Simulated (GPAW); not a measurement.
An input for GPAW 26.7.0 (SnO):

```python
import json
import numpy as np
from gpaw.mpi import world
from gpaw import GPAW

path = [[0.000000, 0.000000, 0.000000],
    [0.062500, 0.000000, 0.000000],
    [0.125000, 0.000000, 0.000000],
    [0.187500, 0.000000, 0.000000],
    [0.250000, 0.000000, 0.000000],
    [0.312500, 0.000000, 0.000000],
    [0.375000, 0.000000, 0.000000],
    [0.437500, 0.000000, 0.000000],
    [0.500000, 0.000000, 0.000000],
    [0.500000, 0.062500, 0.000000],
    [0.500000, 0.125000, 0.000000],
    [0.500000, 0.187500, 0.000000],
    [0.500000, 0.250000, 0.000000],
    [0.500000, 0.312500, 0.000000],
    [0.500000, 0.375000, 0.000000],
    [0.500000, 0.437500, 0.000000],
    [0.500000, 0.500000, 0.000000],
    [0.437500, 0.500000, 0.000000],
    [0.375000, 0.500000, 0.000000],
    [0.312500, 0.500000, 0.000000],
    [0.250000, 0.500000, 0.000000],
    [0.187500, 0.500000, 0.000000],
    [0.125000, 0.500000, 0.000000],
    [0.062500, 0.500000, 0.000000],
    [0.000000, 0.500000, 0.000000],
    [0.000000, 0.437500, 0.000000],
    [0.000000, 0.375000, 0.000000],
    [0.000000, 0.312500, 0.000000],
    [0.000000, 0.250000, 0.000000],
    [0.000000, 0.187500, 0.000000],
    [0.000000, 0.125000, 0.000000],
    [0.000000, 0.062500, 0.000000],
    [0.000000, 0.000000, 0.000000]]
calc = GPAW('gs.gpw').fixed_density(kpts=path,
    symmetry='off',
    nbands=30,
    convergence={'bands': 26},
    txt='bands.txt')
res = {}
kpts = calc.get_ibz_k_points()
res['kpts'] = kpts
res['eigenvalues'] = [calc.get_eigenvalues(kpt=k) for k in range(len(kpts))]
res['n_electrons'] = calc.get_number_of_electrons()

if world.rank == 0:
    with open('result.json', 'w') as f:
        json.dump(res, f, default=lambda x: x.tolist())
```

```sh
mpirun -n 4 gpaw python run.py
```

Q: Estimate wall time and host memory on 4 MPI ranks of Arm Neoverse V1, shared host.

It took 30 s; on shared hardware allow 15 s to 59 s. Peak host memory was 1.1 GiB.

[Paths, hosts, dates, memory and timing lines, banners, echoed tables and standing remarks are left out of the program output.]

[Logs are printed without paths, hosts, clocks, repeated set-up lines and the standing remarks that a program may print on its own settings, such as how far it seeks lower states.]

[Runs of the session that timed out or met a known fault of the program may be left out.]

[Hosts, paths, dates, database ids (printed as entryN), source tags and the programs' standing remarks are cut or masked in the printed files.]
